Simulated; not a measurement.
**Ru_Al in Al2O3 (R-3c), charge +2**

Wanted: the geometry of Ru_Al at charge +2 in Al2O3 (R-3c), and the states that it brings. We take a cell of 80 host atoms with 1 Al taken out and 1 Ru put in.

Calculated with an electronic-structure code; plane-wave PAW DFT, PBEsol; relaxation and single points of a defect supercell at fixed charge in a uniform background.

### Step 1. The structure

The cell holds 80 atoms: 31 Al, 1 Ru and 48 O. Cell: a = 10.278 Å, b = 10.278 Å, c = 10.278 Å, α = 55.3°, β = 55.3°, γ = 55.3°. It derives from Al2O3 (space group R-3c). Nearest the centre at fractional (0.426, 0.426, 0.426): Ru2 at 0.00 Å, O49 at 1.86 Å, O20 at 1.86 Å, O26 at 1.86 Å, O47 at 1.97 Å, O25 at 1.97 Å, O18 at 1.97 Å, Al1 at 2.66 Å. The cell carries charge +2.

Known beforehand: the electronic dielectric constant, (3.29, 3.29, 3.26), and the static one, (9.66, 9.66, 11.75), from a response run on this crystal (DFPT, PBEsol) at that run's own cell.

The cell's shortest repeat is 9.5 Å.

The run is spin-polarised, with the moment locked to 3 μB.

### Step 2. Relaxing the atoms, PBEsol

Each atom starts 0.05 Å or so off its site in a random direction: a symmetric start keeps its symmetry, and would miss off-centre moves and Jahn–Teller distortions. Forces are taken at one point at (¼, ¼, ¼). The cell holds 2 electrons fewer than the neutral one, with a uniform background that keeps it neutral on the whole. The moment is locked at 3 μB to get this spin state; other moments, where tried, are runs of their own.

Contents of qp2_M3.relax/input.yaml:

```yaml
crystal:
  lattice:
    - [4.77330533, 2.75586912, 8.67524507]
    - [-4.77330533, 2.75586912, 8.67524507]
    - [0.0, -5.51173823, 8.67524507]
  atoms:
    - { symbol: Al, position: [0.3239766, 0.3239766, 0.3239766] }
    - { symbol: Ru, position: [0.4260234, 0.4260234, 0.4260234], spin: 3.0 }
    - { symbol: Al, position: [0.0739766, 0.0739766, 0.0739766] }
    - { symbol: Al, position: [0.1760234, 0.1760234, 0.1760234] }
    - { symbol: O, position: [0.22208415, 0.02791585, 0.375] }
    - { symbol: O, position: [0.47208415, 0.125, 0.27791585] }
    - { symbol: O, position: [0.02791585, 0.375, 0.22208415] }
    - { symbol: O, position: [0.375, 0.22208415, 0.02791585] }
    - { symbol: O, position: [0.125, 0.27791585, 0.47208415] }
    - { symbol: O, position: [0.27791585, 0.47208415, 0.125] }
    - { symbol: Al, position: [0.3239766, 0.3239766, 0.8239766] }
    - { symbol: Al, position: [0.4260234, 0.4260234, 0.9260234] }
    - { symbol: Al, position: [0.0739766, 0.0739766, 0.5739766] }
    - { symbol: Al, position: [0.1760234, 0.1760234, 0.6760234] }
    - { symbol: O, position: [0.22208415, 0.02791585, 0.875] }
    - { symbol: O, position: [0.47208415, 0.125, 0.77791585] }
    - { symbol: O, position: [0.02791585, 0.375, 0.72208415] }
    - { symbol: O, position: [0.375, 0.22208415, 0.52791585] }
    - { symbol: O, position: [0.125, 0.27791585, 0.97208415] }
    - { symbol: O, position: [0.27791585, 0.47208415, 0.625] }
    - { symbol: Al, position: [0.3239766, 0.8239766, 0.3239766] }
    - { symbol: Al, position: [0.4260234, 0.9260234, 0.4260234] }
    - { symbol: Al, position: [0.0739766, 0.5739766, 0.0739766] }
    - { symbol: Al, position: [0.1760234, 0.6760234, 0.1760234] }
    - { symbol: O, position: [0.22208415, 0.52791585, 0.375] }
    - { symbol: O, position: [0.47208415, 0.625, 0.27791585] }
    - { symbol: O, position: [0.02791585, 0.875, 0.22208415] }
    - { symbol: O, position: [0.375, 0.72208415, 0.02791585] }
    - { symbol: O, position: [0.125, 0.77791585, 0.47208415] }
    - { symbol: O, position: [0.27791585, 0.97208415, 0.125] }
    - { symbol: Al, position: [0.3239766, 0.8239766, 0.8239766] }
    - { symbol: Al, position: [0.4260234, 0.9260234, 0.9260234] }
    - { symbol: Al, position: [0.0739766, 0.5739766, 0.5739766] }
    - { symbol: Al, position: [0.1760234, 0.6760234, 0.6760234] }
    - { symbol: O, position: [0.22208415, 0.52791585, 0.875] }
    - { symbol: O, position: [0.47208415, 0.625, 0.77791585] }
    - { symbol: O, position: [0.02791585, 0.875, 0.72208415] }
    - { symbol: O, position: [0.375, 0.72208415, 0.52791585] }
    - { symbol: O, position: [0.125, 0.77791585, 0.97208415] }
    - { symbol: O, position: [0.27791585, 0.97208415, 0.625] }
    - { symbol: Al, position: [0.8239766, 0.3239766, 0.3239766] }
    - { symbol: Al, position: [0.9260234, 0.4260234, 0.4260234] }
    - { symbol: Al, position: [0.5739766, 0.0739766, 0.0739766] }
    - { symbol: Al, position: [0.6760234, 0.1760234, 0.1760234] }
    - { symbol: O, position: [0.72208415, 0.02791585, 0.375] }
    - { symbol: O, position: [0.97208415, 0.125, 0.27791585] }
    - { symbol: O, position: [0.52791585, 0.375, 0.22208415] }
    - { symbol: O, position: [0.875, 0.22208415, 0.02791585] }
    - { symbol: O, position: [0.625, 0.27791585, 0.47208415] }
    - { symbol: O, position: [0.77791585, 0.47208415, 0.125] }
    - { symbol: Al, position: [0.8239766, 0.3239766, 0.8239766] }
    - { symbol: Al, position: [0.9260234, 0.4260234, 0.9260234] }
    - { symbol: Al, position: [0.5739766, 0.0739766, 0.5739766] }
    - { symbol: Al, position: [0.6760234, 0.1760234, 0.6760234] }
    - { symbol: O, position: [0.72208415, 0.02791585, 0.875] }
    - { symbol: O, position: [0.97208415, 0.125, 0.77791585] }
    - { symbol: O, position: [0.52791585, 0.375, 0.72208415] }
    - { symbol: O, position: [0.875, 0.22208415, 0.52791585] }
    - { symbol: O, position: [0.625, 0.27791585, 0.97208415] }
    - { symbol: O, position: [0.77791585, 0.47208415, 0.625] }
    - { symbol: Al, position: [0.8239766, 0.8239766, 0.3239766] }
    - { symbol: Al, position: [0.9260234, 0.9260234, 0.4260234] }
    - { symbol: Al, position: [0.5739766, 0.5739766, 0.0739766] }
    - { symbol: Al, position: [0.6760234, 0.6760234, 0.1760234] }
    - { symbol: O, position: [0.72208415, 0.52791585, 0.375] }
    - { symbol: O, position: [0.97208415, 0.625, 0.27791585] }
    - { symbol: O, position: [0.52791585, 0.875, 0.22208415] }
    - { symbol: O, position: [0.875, 0.72208415, 0.02791585] }
    - { symbol: O, position: [0.625, 0.77791585, 0.47208415] }
    - { symbol: O, position: [0.77791585, 0.97208415, 0.125] }
    - { symbol: Al, position: [0.8239766, 0.8239766, 0.8239766] }
    - { symbol: Al, position: [0.9260234, 0.9260234, 0.9260234] }
    - { symbol: Al, position: [0.5739766, 0.5739766, 0.5739766] }
    - { symbol: Al, position: [0.6760234, 0.6760234, 0.6760234] }
    - { symbol: O, position: [0.72208415, 0.52791585, 0.875] }
    - { symbol: O, position: [0.97208415, 0.625, 0.77791585] }
    - { symbol: O, position: [0.52791585, 0.875, 0.72208415] }
    - { symbol: O, position: [0.875, 0.72208415, 0.52791585] }
    - { symbol: O, position: [0.625, 0.77791585, 0.97208415] }
    - { symbol: O, position: [0.77791585, 0.97208415, 0.625] }
  host:
    repeats: [2, 2, 2]
    atoms:
      - { symbol: Al, position: [0.6479532, 0.6479532, 0.6479532] }
      - { symbol: Al, position: [0.8520468, 0.8520468, 0.8520468] }
      # ... 8 more atoms of the perfect host
total_charge: 2
basis:
  ecutwfc: 420
  xc_grid: 2
hamiltonian:
  xc: pbesol
  pseudopotentials: { kind: paw, paw: { folder: soft_1 }, xc_functional: pbe }
kpoints:
  mp_grid: { grid: [1, 1, 1], shift: [0.25, 0.25, 0.25] }
magnetization:
  spin_polarized: true
  initial_magnetization: 3
  spin_locking: { lock_magnetization: hard }
scf:
  occupations: { method: fixed }
  max_iter: 60
output:
  forces: true
  charged_corrections:
    epsilon: [3.29, 3.29, 3.26]
    static_epsilon: [9.66, 9.66, 11.75]
    defect_position: [0.426023, 0.426023, 0.426023]
relax:
  f_tol: 0.02
  max_steps: 80
  random_displacement: { amplitude: 0.05, seed: 9184 }
checkpoint:
  write: "../qp2_M3.relax.run"
  compress: false
  write_wavefunctions: true
  write_every: 100000
```

Started as:

```bash
dft run input.yaml --threads 4 --pin off --max-ram 15073MiB --backend cpu --events-out ev --progress --plain --runs-dir out
```

Numbers of over 12 decimals in the logs are rounded to 6 here.

The log of the run:

```text
[... repeated set-up lines and file paths are left out, and long positions are rounded to six places ...]
Engine: dft, aarch64-unknown-linux-gnu
Pseudopotentials: kind: paw
Pseudopotential: Al, paw, valence charge 3, recommended cutoff 420 eV (normal), soft_1/Al.paw
Pseudopotential: Ru, paw, valence charge 16, recommended cutoff 420 eV (normal), soft_1/Ru.paw
Pseudopotential: O, paw, valence charge 6, recommended cutoff 420 eV (normal), soft_1/O.paw
Functional definition: PBEsol
  exchange = pbesol_x
  correlation = pbesol_c
Crystal: 80 atoms, lattice volume = 684.717 Å³
Basis set: ecut = 420 eV, 13355 PW (Γ), exchange–correlation on 144×144×144 points (8 copies of the dense FFT grid, shifted against one another)
Bands: 279, of which v1, the nominal top of the filled ones, is band 198 counted from 1 (197 counted from 0)
Symmetry: 1 space group operations
k-points: 1
Non-local potential: Al, projectors of the file, l = 0: 2, l = 1: 2, l = 2: 1
Non-local potential: Ru, projectors of the file, l = 0: 3, l = 1: 2, l = 2: 2, l = 3: 1
Non-local potential: O, projectors of the file, l = 0: 2, l = 1: 2, l = 2: 1
PAW form: soft (Blöchl's): semilocal exchange-correlation on the pseudo side does not see the compensation charge
PAW frozen core: Al, regenerated for the run's functional, and the local potential with it (the file was generated under x = pbe(κ = 0.804, μ = 0.219515), c = pbe(β = 0.066725))
PAW frozen core: Ru, regenerated for the run's functional, and the local potential with it (the file was generated under x = pbe(κ = 0.804, μ = 0.219515), c = pbe(β = 0.066725))
PAW frozen core: O, regenerated for the run's functional, and the local potential with it (the file was generated under x = pbe(κ = 0.804, μ = 0.219515), c = pbe(β = 0.066725))
PAW one-centre angular grid: Al, 110 points (default); XC on 64 Gauss nodes
PAW one-centre angular grid: Ru, 590 points (default); XC on 64 Gauss nodes
PAW one-centre angular grid: O, 110 points (default); XC on 64 Gauss nodes
Initial density: superposition of atomic densities (chi_scale 0.1, normalization cell, long waves kept (reshape's long-wave potential 0.27 eV rms))
Starting moments: Σ|m| = 3 μB on 1 of 80 sites
Initial wavefunctions: pseudopotential atomic-orbital guess
Functional: x = pbesol(κ = 0.804, μ = 0.123457), c = pbesol(β = 0.046)
SCF iter   1: F=—  HF=-49161.535314 eV  |F-HF|=—  |Δ(HF+E_count)|=         —  Δρ=6.54e-2 (↑6.54e-2 ↓6.34e-2)  dr2=1.04e2  dr2_m=8.38e-1  M=3.000 μB ∫|m|=3.087 μB  β_m=0.30  ethr=3.10e-3  ⟨swp⟩=5.0  Hψ=1671  notcnv=0  defer=155
preconditioner: auto → Resta (q_TF=auto, 2.489 Å⁻¹)  ε∞=3.4  [insulator: Δε(μ)=1.961 eV  Ē_g=18.009 eV  n_scr=174 (ndim 8)  ℏωp=27.9 eV  f_vac=0.000  ε∞_Penn≈3.4]
spin=Collinear: Resta preconditioning applied to the charge; magnetization (m = ρ↑ − ρ↓) channel mixes plain (no charge-response kernel on spin).
SCF iter   2: F=—  HF=-49139.012687 eV  |F-HF|=—  |Δ(HF+E_count)|=    2.25e1  Δρ=3.16e-2 (↑3.14e-2 ↓3.16e-2)  dr2=2.47e1  dr2_m=6.01e-1  M=3.000 μB ∫|m|=3.078 μB  β_m=0.42  ethr=3.10e-3  ⟨swp⟩=2.0  Hψ=941  notcnv=0  defer=158
SCF iter   3: F=—  HF=-49132.541588 eV  |F-HF|=—  |Δ(HF+E_count)|=    6.47e0  Δρ=1.47e-2 (↑1.47e-2 ↓1.33e-2)  dr2=2.97e0  dr2_m=1.05e-1  M=3.000 μB ∫|m|=3.077 μB  β_m=0.54  ethr=3.10e-3  ⟨swp⟩=2.0  Hψ=910  notcnv=0  defer=158
SCF iter   4: F=—  HF=-49132.226633 eV  |F-HF|=—  |Δ(HF+E_count)|=   3.15e-1  Δρ=1.12e-2 (↑5.37e-3 ↓1.12e-2)  dr2=2.04e0  dr2_m=1.19e-1  M=3.000 μB ∫|m|=3.075 μB  β_m=0.51  ethr=7.53e-4  ⟨swp⟩=2.5  Hψ=804  notcnv=0  defer=159
SCF iter   5: F=—  HF=-49132.055168 eV  |F-HF|=—  |Δ(HF+E_count)|=   1.71e-1  Δρ=2.96e-3 (↑1.29e-3 ↓2.96e-3)  dr2=1.93e-1  dr2_m=6.94e-3  M=3.000 μB ∫|m|=3.085 μB  β_m=0.50  ethr=5.16e-4  ⟨swp⟩=2.5  Hψ=974  notcnv=0  defer=159
SCF iter   6: F=—  HF=-49132.034450 eV  |F-HF|=—  |Δ(HF+E_count)|=   2.07e-2  Δρ=1.33e-3 (↑6.26e-4 ↓1.33e-3)  dr2=3.37e-2  dr2_m=1.80e-3  M=3.000 μB ∫|m|=3.084 μB  β_m=0.68  ethr=4.88e-5  ⟨swp⟩=2.0  Hψ=425  notcnv=0  defer=159
SCF iter   7: F=—  HF=-49132.034804 eV  |F-HF|=—  |Δ(HF+E_count)|=   3.54e-4  Δρ=2.80e-4 (↑2.34e-4 ↓2.80e-4)  dr2=1.17e-3  dr2_m=9.76e-5  M=3.000 μB ∫|m|=3.081 μB  β_m=0.82  ethr=8.53e-6  ⟨swp⟩=2.0  Hψ=606  notcnv=0  defer=159
SCF iter   8: F=—  HF=-49132.036149 eV  |F-HF|=—  |Δ(HF+E_count)|=   1.34e-3  Δρ=2.07e-4 (↑1.71e-4 ↓2.07e-4)  dr2=9.07e-4  dr2_m=1.09e-5  M=3.000 μB ∫|m|=3.082 μB  β_m=0.65  ethr=2.95e-7  ⟨swp⟩=2.0  Hψ=953  notcnv=0  defer=159
SCF iter   9: F=—  HF=-49132.035998 eV  |F-HF|=—  |Δ(HF+E_count)|=   1.51e-4  Δρ=4.75e-5 (↑3.04e-5 ↓4.75e-5)  dr2=3.90e-5  dr2_m=3.12e-6  M=3.000 μB ∫|m|=3.082 μB  β_m=0.80  ethr=2.30e-7  ⟨swp⟩=2.0  Hψ=794  notcnv=0  defer=159
SCF iter  10: F=-49132.035995 eV  HF=-49132.036002 eV  |F-HF|=6.39e-6  |Δ(HF+E_count)|=   4.12e-6  Δρ=2.04e-5 (↑1.79e-5 ↓2.04e-5)  dr2=8.59e-6  dr2_m=3.79e-8  M=3.000 μB ∫|m|=3.083 μB  ethr=2.53e-9  ⟨swp⟩=3.5  Hψ=1432  notcnv=0
SCF 1 converged in 10 iterations: F = -49132.035995 eV  dr2 = 8.59e-6
  greatest PAW one-centre occupation: 1.000 electrons in one spin orbital (limit 2), on the Ru atom at site 1 (counted from 0), in its partial waves of l = 1
relax step   1: F+E_penalty+E_count = -49132.03599550 eV  Δ(F+E_penalty+E_count) = +0.000e0 eV  max|allowed force component| = 2.709e0 eV/Å  Δτ_max = 0.0000 Å  (10 SCF iters, dr2 threshold 1.00e-5 eV, accepted)
[... the SCF cycles and remarks between the steps are left out from here to the last step ...]
relax step   2: F+E_penalty+E_count = -49134.02542935 eV  Δ(F+E_penalty+E_count) = -1.989e0 eV  max|allowed force component| = 1.743e0 eV/Å  Δτ_max = 0.0744 Å  (6 SCF iters, dr2 threshold 1.00e-4 eV, accepted)
relax step   3: F+E_penalty+E_count = -49134.99248991 eV  Δ(F+E_penalty+E_count) = -9.671e-1 eV  max|allowed force component| = 1.305e-1 eV/Å  Δτ_max = 0.0996 Å  (6 SCF iters, dr2 threshold 1.00e-4 eV, accepted)
relax step   4: F+E_penalty+E_count = -49134.99698627 eV  Δ(F+E_penalty+E_count) = -4.496e-3 eV  max|allowed force component| = 2.139e-2 eV/Å  Δτ_max = 0.0066 Å  (6 SCF iters, dr2 threshold 1.06e-6 eV, accepted)
SCF iter   1: F=—  HF=-49134.996690 eV  |F-HF|=—  |Δ(HF+E_count)|=         —  Δρ=6.89e-5 (↑5.85e-5 ↓6.89e-5)  dr2=1.06e-4  dr2_m=4.27e-6  M=3.000 μB ∫|m|=3.094 μB  β_m=0.30  ethr=1.97e-7  ⟨swp⟩=4.0  Hψ=1083  notcnv=0  defer=159
SCF iter   2: F=—  HF=-49134.996668 eV  |F-HF|=—  |Δ(HF+E_count)|=   2.21e-5  Δρ=3.94e-5 (↑3.94e-5 ↓3.63e-5)  dr2=3.45e-5  dr2_m=1.52e-6  M=3.000 μB ∫|m|=3.094 μB  β_m=0.45  ethr=2.68e-8  ⟨swp⟩=1.5  Hψ=576  notcnv=0  defer=154
SCF iter   3: F=—  HF=-49134.997149 eV  |F-HF|=—  |Δ(HF+E_count)|=   4.82e-4  Δρ=2.06e-5 (↑1.65e-5 ↓2.06e-5)  dr2=9.71e-6  dr2_m=4.42e-7  M=3.000 μB ∫|m|=3.094 μB  β_m=0.48  ethr=8.74e-9  ⟨swp⟩=2.0  Hψ=680  notcnv=0  defer=154
SCF iter   4: F=—  HF=-49134.997147 eV  |F-HF|=—  |Δ(HF+E_count)|=   1.94e-6  Δρ=7.24e-6 (↑5.19e-6 ↓7.24e-6)  dr2=1.08e-6  dr2_m=2.79e-8  M=3.000 μB ∫|m|=3.094 μB  β_m=0.46  ethr=2.46e-9  ⟨swp⟩=2.0  Hψ=780  notcnv=0  defer=154
SCF iter   5: F=—  HF=-49134.997147 eV  |F-HF|=—  |Δ(HF+E_count)|=   1.41e-7  Δρ=2.86e-6 (↑2.66e-6 ↓2.86e-6)  dr2=1.52e-7  dr2_m=2.06e-9  M=3.000 μB ∫|m|=3.094 μB  β_m=0.64  ethr=2.74e-10  ⟨swp⟩=2.0  Hψ=782  notcnv=0  defer=154
SCF iter   6: F=-49134.997147 eV  HF=-49134.997147 eV  |F-HF|=1.00e-8  |Δ(HF+E_count)|=   1.96e-8  Δρ=9.13e-7 (↑8.20e-7 ↓9.13e-7)  dr2=1.77e-8  dr2_m=1.83e-10  M=3.000 μB ∫|m|=3.094 μB  ethr=2.53e-11  ⟨swp⟩=3.0  Hψ=1252  notcnv=0
SCF 5 converged in 6 iterations: F = -49134.997147 eV  dr2 = 1.77e-8
relax step   5: F+E_penalty+E_count = -49134.99714723 eV  Δ(F+E_penalty+E_count) = -1.610e-4 eV  max|allowed force component| = 3.971e-3 eV/Å  Δτ_max = 0.0014 Å  (6 SCF iters, accepted)
NSCF: frozen V_eff on 1 k-points
the band table was solved once a step of the walk had ended and its energy, with any forces and stress, was formed, with the checks that follow a solve (2865 applications of the Hamiltonian). They found nothing against the state; [...]
SCF converged after 6 iterations
Stability checked in part: among states of this total moment the steps that led to this state did not find it unstable. No probe was made; neither looks for a lower state of another moment (fixed_total_moment; see scf.lower_state_search)
Magnetization: 3.0000 μB (199.0000 up, 196.0000 down)
Absolute magnetization: 3.0990 μB (∫|ρ↑−ρ↓|, with the PAW one-centre terms)
Spin contamination: 0.0069 ħ² per cell (⟨S²⟩ above its minimum at these occupations)
Per-site moments (μB) at R_I (Å): [(0.000840478, 0.748003), (1.411336, 0.784744), (0.0001206, 0.767264), [... 77 left out ...]
Free energy (F): -49134.997147 eV
Harris-Foulkes:  -49134.997147 eV  (|F-HF|=1.00e-8)
Internal energy: -49134.997147 eV  (E = F + TS)
E sigma→0 (E₀):  -49134.997147 eV
Fermi energy:    8.053245 (↑ 8.053245, ↓ 7.764562) eV
--- Per-component energies (eV) ---
  E_band       = 215.870918
  E_kinetic    = 9490.420664
  E_local      = -18412.493131  (includes V_loc(G=0)·N_el)
  E_nonlocal   = 3224.097143
  E_hartree    = 6991.923969
  E_xc         = -4788.553210
  E_vxc        = -5569.405307  (∫ρ·V_xc dr)
  E_paw        = -25156.031204  (= ΣΔE_a)
  E_vpaw       = -2500.636596  (= ΣTr[D̂ρ^β])
  E_aug_tail   = 0.038568  (compensation charges beyond the density's cutoff)
  E_ewald      = -20486.940373
  E_core_change = 2.540427  (= ΣΔE_core)
  E_smearing   = -0.000000  (= −TS)
  E_closure    = 0.000000  (closes the sum)
  E_deformation_potential = 37.609362  (in the stress; not in F)
  Σ components = -49134.997147   (vs F -49134.997147, Δ=0.00e0)
--- Forces (eV/Å), atoms counted from 1 ---
  atom   1  Al    -0.00035635    -0.00002940     0.00397103
  atom   2  Ru     0.00024389     0.00023705    -0.00142179
  [... 15 atoms left out ...]
  atom  18  O      0.00106833     0.00041387     0.00054924
  [... 1 atom left out ...]
  atom  20  O     -0.00001621     0.00005856    -0.00112315
  [... 4 atoms left out ...]
  atom  25  O     -0.00011433    -0.00069721     0.00047891
  atom  26  O      0.00031995    -0.00013600    -0.00093779
  [... 20 atoms left out ...]
  atom  47  O     -0.00077315     0.00034134     0.00053429
  [... 1 atom left out ...]
  atom  49  O     -0.00011793    -0.00005767    -0.00070812
  [... 3 atoms left out ...]
  atom  53  Al    -0.00142036     0.00010604    -0.00037250
  [... 9 atoms left out ...]
  atom  63  Al     0.00032985    -0.00091936    -0.00029771
  [... 17 atoms left out ...]
  max |Σ_I F_I| component: 1.50e-5 eV/Å
--- Charged-cell corrections in eV (Makov–Payne, q = +2.000 e, ε = [9.660, 9.660, 11.750]) ---
  F (periodic)     = -49134.997147  (uncorrected; the corrections below are reported, never added to it)
  E_corr1          = +0.915199  (monopole, q²α_M/2ε̄L, of the cell on which ε is isotropic)
  F Makov-Payne    = -49134.081948  (F + E_corr1; no measured alignment; for a localised charge, not one spread in a band: unchecked)
  no potential alignment in this run, which stands beside a crystal: run the host's input off dft write-host-input, and read the two finished runs by dft place-levels (neither reads a slab, a wire or a sheet, whose cell leaves a vacuum)
--- Band table (eV) ---
  k-point 0 ↑: bands = ["-66.4436", "-36.4913", "-36.4912", "-36.4687", [... 271 left out ...] "20.7519", "20.7955", "20.9235", "20.9398"]
  k-point 0 ↓: bands = ["-64.9600", "-34.9640", "-34.9640", "-34.9248", [... 271 left out ...] "20.7691", "20.8172", "20.9466", "20.9601"]
--- Relaxed structure (5 steps of the walk, 5 accepted, 0 SCFs on fresh bases) ---
  F+E_penalty+E_count = -49134.99714723 eV   max|allowed force component| = 3.971e-3 eV/Å
  atoms:
    - { symbol: Al, position: [0.318622, 0.318271, 0.318179] }
    - { symbol: Ru, position: [0.423400, 0.423062, 0.422972] }
    [... 15 atoms left out ...]
    - { symbol: O, position: [0.378078, 0.215120, 0.528119] }
    [... 1 atom left out ...]
    - { symbol: O, position: [0.279025, 0.468484, 0.627485] }
    [... 4 atoms left out ...]
    - { symbol: O, position: [0.215462, 0.528209, 0.377645] }
    - { symbol: O, position: [0.468826, 0.627576, 0.278587] }
    [... 20 atoms left out ...]
    - { symbol: O, position: [0.528552, 0.377732, 0.215030] }
    [... 1 atom left out ...]
    - { symbol: O, position: [0.627919, 0.278675, 0.468392] }
    [... 3 atoms left out ...]
    - { symbol: Al, position: [0.578882, 0.062066, 0.579777] }
    [... 9 atoms left out ...]
    - { symbol: Al, position: [0.580213, 0.578532, 0.061980] }
    [... 17 atoms left out ...]
```

The job ended after 73 s (4 threads of Arm Neoverse V2, shared host; peak memory 2.4 GiB; 4.7 min of CPU time).

Relaxation path:

```csv
step,energy less that of the first step (eV),largest force component (eV/Å)
1,0.0000,2.7091
2,-1.9894,1.7430
3,-2.9565,0.1305
4,-2.9610,0.0214
5,-2.9612,0.0040
```

The atoms that moved most (Å, from the sites as typed, ahead of the random displacement, the mean shift of all atoms taken out):

```csv
atom,dx,dy,dz,length
Al1,0.000,0.000,-0.142,0.142
Al33,-0.085,-0.042,-0.006,0.095
Al53,0.079,-0.053,-0.006,0.095
Al63,0.006,0.094,-0.006,0.095
Ru2,0.000,0.000,-0.070,0.070
Al11,0.034,-0.043,0.039,0.068
Al21,-0.055,-0.008,0.039,0.068
Al41,0.020,0.052,0.039,0.068
```

The largest force component ends at 0.0040 eV/Å, within the tolerance of 0.02 eV/Å. The energy fell by 2.96 eV, counted from the randomly displaced start.

Neighbours of Ru2 at the end:

```csv
atom,distance (Å)
O20,1.902
O26,1.902
O49,1.902
O25,1.971
O18,1.971
O47,1.971
Al1,2.727
Al63,2.881
Al33,2.881
Al53,2.881
```

(Continued in part 2 of 2.)

[Logs are printed without paths, hosts, clocks, repeated set-up lines and the standing remarks that a program may print on its own settings, such as how far it seeks lower states.]

[Hosts, paths, dates, database ids (printed as entryN), source tags and the programs' standing remarks are cut or masked in the printed files.]

[A defect's name tells the site on which it was built; relaxed atoms can leave that site.]

[For some hosts the program warned that the k-mesh of the response run may be too coarse for force constants and the static dielectric constant; such warnings are not shown here.]
